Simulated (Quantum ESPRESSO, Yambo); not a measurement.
Two runs on KF (Carobbiite).

```
K F
1.0
     0.00000    2.67185    2.67185
     2.67185    0.00000    2.67185
     2.67185    2.67185    0.00000
K F
1 1
Direct
  0.00000 0.00000 0.00000
  0.50000 0.50000 0.50000
```

The cell and positions come from the Crystallography Open Database and are kept as given unless a step says otherwise.

The first (Yambo, G0W0 on PBE, norm-conserving files, 4×4×4 mesh, 191 bands, screening to 231.3 eV, Godby-Needs plasmon pole) moved the gap on the mesh from 6.20 eV to 9.63 eV.

Q: What gap does the second give (Yambo, one-shot Hartree-Fock on PBE, norm-conserving files, 4×4×4 mesh, 191 bands, static)?

17.69 eV, that is +8.07 eV from the first. Without screening, exchange opens the gap far too much.

The 4×4×4 mesh is coarse for this cell, which bears on the long-range parts of exchange and screening.

Wall times in the study that this comes from, which may hold more runs than are used here (KF, 2 atoms, cutoff 72 Ry), all on 4 MPI ranks of Arm Neoverse V2, shared host:

| program | run | level | k-mesh | bands | screening cutoff | frequencies | wall time |
| --- | --- | --- | --- | --- | --- | --- | --- |
| Quantum ESPRESSO's pw.x | SCF | PBE | 6×6×6 | – | – | – | 2.9 s |
| Quantum ESPRESSO's pw.x | states at fixed density | PBE | 4×4×4 | 458 | – | – | 42 s |

Each time is that of one step. Some steps read the files of earlier runs, which need not all be listed here.

[Paths, hosts, dates, memory and timing lines, banners, echoed tables and standing remarks are left out of the program output.]

[Logs are printed without paths, hosts, clocks, repeated set-up lines and the standing remarks that a program may print on its own settings, such as how far it seeks lower states.]

[Runs of the session that timed out or met a known fault of the program may be left out.]

[Hosts, paths, dates, database ids (printed as entryN), source tags and the programs' standing remarks are cut or masked in the printed files.]

[This study's Quantum ESPRESSO runs used version 7.5.]
